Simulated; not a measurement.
# Nb2Sn2O7 (Fd-3m): G0W0 under other settings

A base run on Nb2Sn2O7 (Fd-3m), then changed inputs.

Calculated with an electronic-structure code; G0W0 on LDA, plane waves, PAW.

### 1. Set-up

The structure is cubic, space group Fd-3m (No. 227). The conventional cell has a = 10.761 Å, b = 10.761 Å, c = 10.761 Å, α = 90.00°, β = 90.00°, γ = 90.00°. Nearest to Nb lie 6 O at 2.02 Å. Sn has 2 O at 2.33 Å nearest. O has 2 Nb at 2.02 Å nearest. Nearest to O lie 4 Sn at 2.33 Å. Farther neighbours and most contacts between anions are not listed.

The cell and positions are those that the Materials Project relaxed with its own functionals (PBE, PBE+U or r2SCAN), kept fixed. The default PAW set here is soft_2. Its files were made with PBE.

### 2. The base run: 2×2×2 mesh, 929 empty bands, screening to 120 eV

G0W0 replaces the xc potential by the self-energy, built once from these orbitals. Only a window of levels is corrected, while the sums run over the empty bands that the input names.

The input, input.yaml:

```yaml
crystal:
  lattice:
    - [0.0, 5.380295, 5.380295]
    - [5.380295, 0.0, 5.380295]
    - [5.380295, 5.380295, 0.0]
  atoms:
    - { symbol: Nb, position: [0.125, 0.125, 0.125] }
    - { symbol: Nb, position: [0.625, 0.125, 0.125] }
    - { symbol: Nb, position: [0.125, 0.125, 0.625] }
    - { symbol: Nb, position: [0.125, 0.625, 0.125] }
    - { symbol: Sn, position: [0.625, 0.625, 0.125] }
    - { symbol: Sn, position: [0.625, 0.625, 0.625] }
    - { symbol: Sn, position: [0.125, 0.625, 0.625] }
    - { symbol: Sn, position: [0.625, 0.125, 0.625] }
    - { symbol: O, position: [0.061003, 0.438997, 0.061003] }
    - { symbol: O, position: [0.061003, 0.061003, 0.438997] }
    - { symbol: O, position: [0.811003, 0.188997, 0.811003] }
    - { symbol: O, position: [0.061003, 0.438997, 0.438997] }
    - { symbol: O, position: [0.188997, 0.811003, 0.188997] }
    - { symbol: O, position: [0.438997, 0.061003, 0.061003] }
    - { symbol: O, position: [0.188997, 0.188997, 0.811003] }
    - { symbol: O, position: [0.188997, 0.811003, 0.811003] }
    - { symbol: O, position: [0.75, 0.75, 0.75] }
    - { symbol: O, position: [0.811003, 0.188997, 0.188997] }
    - { symbol: O, position: [0.438997, 0.438997, 0.061003] }
    - { symbol: O, position: [0.811003, 0.811003, 0.188997] }
    - { symbol: O, position: [0.5, 0.5, 0.5] }
    - { symbol: O, position: [0.438997, 0.061003, 0.438997] }
kpoints:
  mp_grid: { grid: [2, 2, 2] }
hamiltonian:
  xc: lda
scf:
  occupations: { method: fixed }
gw:
  n_empty_bands: 929
  ecut_chi: 120.0
  qp_bands: [v4, c4]
  qp_kpoints: band_edges
  screening: { model: contour_deformation }
```

The run is started by

```bash
dft run input.yaml --threads 24 --pin off --max-ram 82944MiB --backend cuda --events-out ev --progress --plain --runs-dir out --devices 1 --max-vram 78GiB
```

Numbers of over 12 decimals in the logs are rounded to 6 here.

Log:

```text
GPUs: using 1 of 1 available (devices: 1).
Engine: dft, aarch64-unknown-linux-gnu
Pseudopotentials: kind: paw
Pseudopotential: Nb, paw, valence charge 13, recommended cutoff 420 eV (normal), Nb.paw
Pseudopotential: Sn, paw, valence charge 14, recommended cutoff 420 eV (normal), Sn.paw
Pseudopotential: O, paw, valence charge 6, recommended cutoff 420 eV (normal), O.paw
Functional definition: SPW92
  exchange = slater_x
  correlation = pw_c
[...]
Crystal: 22 atoms, lattice volume = 311.493 Å³
Basis set: ecut = 420 eV, 6081 PW (Γ)
Bands: 118, of which v1, the nominal top of the filled ones, is band 96 counted from 1 (95 counted from 0)
Symmetry: 48 space group operations
Space group: Fd-3m (ITA 227), of the structure as read, at distance tolerance 6.8e-5 Å
k-points: 3 of 8
Non-local potential: Nb, projectors of the file, l = 0: 3, l = 1: 2, l = 2: 2, l = 3: 1
Non-local potential: Sn, projectors of the file, l = 0: 2, l = 1: 2, l = 2: 2, l = 3: 2
Non-local potential: O, projectors of the file, l = 0: 2, l = 1: 2, l = 2: 1
PAW form: soft (Blöchl's): semilocal exchange-correlation on the pseudo side does not see the compensation charge
PAW frozen core: Nb, regenerated for the run's functional, and the local potential with it (the file was generated under x = pbe(κ = 0.804, μ = 0.219515), c = pbe(β = 0.066725))
PAW frozen core: Sn, regenerated for the run's functional, and the local potential with it (the file was generated under x = pbe(κ = 0.804, μ = 0.219515), c = pbe(β = 0.066725))
PAW frozen core: O, regenerated for the run's functional, and the local potential with it (the file was generated under x = pbe(κ = 0.804, μ = 0.219515), c = pbe(β = 0.066725))
PAW one-centre angular grid: Nb, 590 points (default); XC on 64 Gauss nodes
PAW one-centre angular grid: Sn, 590 points (default); XC on 64 Gauss nodes
PAW one-centre angular grid: O, 110 points (default); XC on 64 Gauss nodes
Initial density: superposition of atomic densities (neutral atoms: chi_scale 0, normalization atom), corrected by the library's trained network
Initial wavefunctions: pseudopotential atomic-orbital guess
[...]
Functional: x = slater, c = lda
SCF iter   1: F=—  HF=-49073.054512 eV  |F-HF|=—  |Δ(HF+E_count)|=         —  Δρ=1.65e-2  dr2=8.18e-1  ethr=1.77e-3  ⟨swp⟩=4.7  Hψ=1103  notcnv=0  defer=53
preconditioner: auto → Resta (q_TF=auto, 2.517 Å⁻¹)  ε∞=4.9  [insulator: Δε(μ)=1.082 eV  Ē_g=13.402 eV  n_scr=64 (ndim 8)  ℏωp=26.6 eV  f_vac=0.037  ε∞_Penn≈4.9]
SCF iter   2: F=—  HF=-49072.869408 eV  |F-HF|=—  |Δ(HF+E_count)|=   1.85e-1  Δρ=6.65e-3  dr2=1.70e-1  ethr=4.26e-4  ⟨swp⟩=2.0  Hψ=562  notcnv=0  defer=59
SCF iter   3: F=—  HF=-49072.836978 eV  |F-HF|=—  |Δ(HF+E_count)|=   3.24e-2  Δρ=2.91e-3  dr2=3.44e-2  ethr=8.87e-5  ⟨swp⟩=2.0  Hψ=448  notcnv=0  defer=59
SCF iter   4: F=—  HF=-49072.827302 eV  |F-HF|=—  |Δ(HF+E_count)|=   9.68e-3  Δρ=1.19e-3  dr2=7.91e-3  ethr=1.79e-5  ⟨swp⟩=2.0  Hψ=432  notcnv=0  defer=60
SCF iter   5: F=—  HF=-49072.825244 eV  |F-HF|=—  |Δ(HF+E_count)|=   2.06e-3  Δρ=8.97e-4  dr2=2.22e-3  ethr=4.12e-6  ⟨swp⟩=2.0  Hψ=455  notcnv=0  defer=57
SCF iter   6: F=—  HF=-49072.824772 eV  |F-HF|=—  |Δ(HF+E_count)|=   4.72e-4  Δρ=1.51e-4  dr2=6.85e-5  ethr=1.16e-6  ⟨swp⟩=2.0  Hψ=451  notcnv=0  defer=50
SCF iter   7: F=—  HF=-49072.824777 eV  |F-HF|=—  |Δ(HF+E_count)|=   4.89e-6  Δρ=2.67e-5  dr2=2.23e-6  ethr=3.57e-8  ⟨swp⟩=2.0  Hψ=455  notcnv=0  defer=47
SCF iter   8: F=—  HF=-49072.824777 eV  |F-HF|=—  |Δ(HF+E_count)|=   6.20e-7  Δρ=6.81e-6  dr2=1.43e-7  ethr=1.16e-9  ⟨swp⟩=2.0  Hψ=547  notcnv=0  defer=47
SCF iter   9: F=-49072.824777 eV  HF=-49072.824777 eV  |F-HF|=1.13e-9  |Δ(HF+E_count)|=   4.69e-8  Δρ=1.80e-6  dr2=1.13e-8  ethr=5.21e-11  ⟨swp⟩=10.3  Hψ=1295  notcnv=0
SCF 1 converged in 9 iterations: F = -49072.824777 eV  dr2 = 1.13e-8
[...]
NSCF: frozen V_eff on 3 k-points
[...]
SCF converged after 9 iterations
[...]
k-point 2: bands = ["-47.0132", "-47.0132", "-47.0089", "-47.0089", "-23.2685", "-23.2685", "-23.1968", "-23.1968", "-23.1912", "-23.1912", "-23.1894", "-23.1894", "-23.1836", "-23.1836", "-23.1049", "-23.1049", "-11.4532", "-11.4532", "-11.4516", "-11.4516", "-11.4453", "-11.4453", "-11.4403", "-11.4403", "-11.4337", "-11.4337", "-11.3449", "-11.3449", "-11.3358", "-11.3358", "-11.3240", "-11.3240", "-11.3197", "- [...]
--- G₀W₀: contour deformation, 7 samples at zero and on the imaginary axis and 1 off it, 8 q-points, 929 empty bands' worth ---
  eigenvalues of the whole cell's RPA ε∞ on this k-mesh (on a slab, of 1 + 4πα/V) = 14.4229, 14.4229, 14.4229; static W/v taken at q = 0 is 0.069334
  bands read: the sum over 1025 bands ends inside a degenerate multiplet in 1 slot, whose members it reads at an even weight; the widest, k=2: bands 1025 to 1026 (counted from 1) at 1/2 each
  gw.qp_kpoints: band_edges: 3 of 3 stored k-points solved, in 1 pass; an edge of the gap read off the rows below is read off those points alone
    ik  band        ε_KS         Σx   Σc(E_QP)       V_xc       Z   E_QP_lin       E_QP  E_QP is
     0    93      6.8826   -25.9933     4.7757   -21.2032  0.6909     6.8682     6.8682  root
     0    94      9.1692   -21.9477     2.6633   -19.3245  0.6978     9.2093     9.2094  root
     0    95      9.1692   -21.9477     2.6633   -19.3245  0.6978     9.2093     9.2094  root
     0    96      9.1692   -21.9477     2.6633   -19.3245  0.6978     9.2093     9.2094  root
     0    97     10.2520   -14.0333    -5.3020   -20.1552  0.7074    11.1375    11.0719  root
     0    98     10.2520   -14.0333    -5.3020   -20.1552  0.7074    11.1375    11.0719  root
     0    99     10.5377   -14.0016    -5.5947   -20.4339  0.7025    11.4531    11.3753  root
     0   100     10.5377   -14.0016    -5.5947   -20.4339  0.7025    11.4531    11.3753  root
[...]
2    97     10.4235   -13.1460    -5.3202   -19.2317  0.7056    11.2490    11.1890  root
     2    98     10.4235   -13.1460    -5.3202   -19.2317  0.7056    11.2490    11.1890  root
     2    99     10.6684   -13.7328    -5.4190   -19.9274  0.6959    11.5128    11.4440  root
     2   100     10.6684   -13.7328    -5.4190   -19.9274  0.6959    11.5128    11.4440  root
```

Run time: 5.4 s. Hardware: 1 × NVIDIA GB200 (shared by 2 runs) with 24 threads of Arm Neoverse V2, shared host; peak memory 2.1 GiB.

Reading the cycles: dr2 is the Hartree energy of the density residual (eV), the measure of convergence; HF is the Harris–Foulkes estimate of the energy, which meets the free energy F at convergence.

This step gave:

```yaml
bands_summed: 1025
rpa_eps_infinity_on_this_mesh_eigenvalues: 14.42, 14.42, 14.42
plane_waves_in_the_screening_matrix: 941
q_points_in_the_mesh: 8
g0w0_gap_on_the_mesh: 1.607 eV
k_of_the_valence_top: 0, 0, -0.5
k_of_the_conduction_bottom: 0, 0, 0
starting_gap_on_the_mesh: 0.8796 eV
z_at_the_valence_top: 0.7059
z_at_the_conduction_bottom: 0.7074
least_direct_g0w0_gap_on_the_computed_points: 1.766 eV
```

The gap on the mesh goes from 0.88 eV to 1.61 eV, a correction of +0.73 eV. Between the two edge states, bare exchange in place of the xc potential would open the gap by 8.33 eV, and correlation takes back 7.60 eV.

### 3. Variant: wider window of levels

input.yaml: that of step 2 with these lines changed.

```diff
@@ -35,6 +35,6 @@
 gw:
-  n_empty_bands: 929
-  ecut_chi: 120.0
-  qp_bands: [v4, c4]
-  qp_kpoints: band_edges
+  n_empty_bands: 707
+  ecut_chi: 100
+  qp_bands: [v8, c6]
+  qp_kpoints: [[0, 0, 0]]
   screening: { model: contour_deformation }
```

Log:

```text
GPUs: using 1 of 1 available (devices: 1).
[...]
Crystal: 22 atoms, lattice volume = 311.493 Å³
Basis set: ecut = 420 eV, 6081 PW (Γ)
Bands: 118, of which v1, the nominal top of the filled ones, is band 96 counted from 1 (95 counted from 0)
Symmetry: 48 space group operations
[...]
k-points: 3 of 8
[...]
SCF iter   1: F=—  HF=-49073.054512 eV  |F-HF|=—  |Δ(HF+E_count)|=         —  Δρ=1.65e-2  dr2=8.18e-1  ethr=1.77e-3  ⟨swp⟩=4.7  Hψ=1103  notcnv=0  defer=53
[...]
SCF iter   9: F=-49072.824777 eV  HF=-49072.824777 eV  |F-HF|=1.13e-9  |Δ(HF+E_count)|=   4.69e-8  Δρ=1.80e-6  dr2=1.13e-8  ethr=5.21e-11  ⟨swp⟩=10.3  Hψ=1295  notcnv=0
SCF 1 converged in 9 iterations: F = -49072.824777 eV  dr2 = 1.13e-8
[...]
NSCF: frozen V_eff on 3 k-points
[...]
G₀W₀ screening: q 1/3
[... further progress lines ...]
[...]
SCF converged after 9 iterations
Free energy (F): -49072.824777 eV
[...]
Internal energy: -49072.824777 eV  (E = F + TS)
E sigma→0 (E₀):  -49072.824777 eV
Fermi energy:    9.372359 eV
[...]
--- Band table (eV) ---
[...]
`?` marks the rows in doubt; gw_qp.tsv's column doubts and the gw_qp event give each row's grounds
[...]
0    89      6.3406   -25.1859     4.8675   -20.3387  0.6740     6.3610     6.3610  root
     0    90      6.3406   -25.1859     4.8675   -20.3387  0.6740     6.3610     6.3610  root
     0    91      6.8826   -25.9933     4.8600   -21.2032  0.6926     6.9524     6.9525  root
     0    92      6.8826   -25.9933     4.8600   -21.2032  0.6926     6.9524     6.9525  root
     0    93      6.8826   -25.9933     4.8600   -21.2032  0.6926     6.9524     6.9525  root
     0    94      9.1692   -21.9477     2.7458   -19.3245  0.6995     9.2911     9.2918  root
     0    95      9.1692   -21.9477     2.7458   -19.3245  0.6995     9.2911     9.2918  root
     0    96      9.1692   -21.9477     2.7458   -19.3245  0.6995     9.2911     9.2918  root
     0    97     10.2520   -14.0333    -5.2402   -20.1552  0.7092    11.2197    11.1338  root
     0    98     10.2520   -14.0333    -5.2402   -20.1552  0.7092    11.2197    11.1338  root
     0    99     10.5377   -14.0016    -5.5371   -20.4339  0.7039    11.5357    11.4329  root ?
     0   100     10.5377   -14.0016    -5.5371   -20.4339  0.7039    11.5357    11.4329  root ?
     0   101     10.5377   -14.0016    -5.5371   -20.4339  0.7039    11.5357    11.4329  root ?
     0   102     10.8930   -14.8604    -5.0428   -20.7635  0.6762    11.8021    11.7533  root
```

Run time: 3.9 s. Hardware: 1 × NVIDIA GB200 (shared by 2 runs) with 24 threads; peak memory 1.9 GiB; 10 s of CPU time.

Absolute levels on the run's own zero. QP, by row:

```tsv
k index	band	KS (eV)	Sigma_x (eV)	Sigma_c (eV)	Vxc (eV)	Z	QP linearised (eV)	QP (eV)	source	doubts
0	89	6.341	-25.19	4.867	-20.34	0.674	6.361	6.361	root	
0	90	6.341	-25.19	4.867	-20.34	0.674	6.361	6.361	root	
0	91	6.883	-25.99	4.86	-21.2	0.6926	6.952	6.952	root	
0	92	6.883	-25.99	4.86	-21.2	0.6926	6.952	6.952	root	
0	93	6.883	-25.99	4.86	-21.2	0.6926	6.952	6.952	root	
0	94	9.169	-21.95	2.746	-19.32	0.6995	9.291	9.292	root	
0	95	9.169	-21.95	2.746	-19.32	0.6995	9.291	9.292	root	
0	96	9.169	-21.95	2.746	-19.32	0.6995	9.291	9.292	root	
0	97	10.25	-14.03	-5.24	-20.16	0.7092	11.22	11.13	root	
0	98	10.25	-14.03	-5.24	-20.16	0.7092	11.22	11.13	root	
0	99	10.54	-14	-5.537	-20.43	0.7039	11.54	11.43	root	energies_apart
0	100	10.54	-14	-5.537	-20.43	0.7039	11.54	11.43	root	energies_apart
0	101	10.54	-14	-5.537	-20.43	0.7039	11.54	11.43	root	energies_apart
0	102	10.89	-14.86	-5.043	-20.76	0.6762	11.8	11.75	root
```

Against the base:

```tsv
setting	base	variant
empty bands	929	707
screening cutoff (eV)	120.0	100
levels asked	v4 to c4	v8 to c6
points asked	band edges	[[0, 0, 0]]
```

### 4. Summary of results

| Quantity | Value |
| --- | --- |
| base | 1.61 eV, 5.4 s |
| wider window of levels | direct gap at the listed points 1.84 eV, 3.9 s |

**Reading.** Wider window of levels: only the listed points were computed; the least direct gap there is 1.84 eV, with empty bands, screening cutoff, levels asked and points asked changed against the base. All runs here use a coarse mesh and modest cutoffs; they test settings and are not final values. The 2×2×2 mesh is coarse for this cell (its supercell is 15 Å along the shortest edge). The RPA ε∞ on it, from the LDA start, is 14.42; such meshes misread the long-range screening, most where the gap is narrow. The many-body steps are scalar-relativistic: spin-orbit coupling is not in them.

[Paths, hosts, dates, memory and timing lines, banners, echoed tables and standing remarks are left out of the program output.]

[Logs are printed without paths, hosts, clocks, repeated set-up lines and the standing remarks that a program may print on its own settings, such as how far it seeks lower states.]

[Runs of the session that timed out or met a known fault of the program may be left out.]

[Cells called generated may have been cut or substituted from an entry of the Crystallography Open Database or the Materials Project.]

[Hosts, paths, dates, database ids (printed as entryN), source tags and the programs' standing remarks are cut or masked in the printed files.]
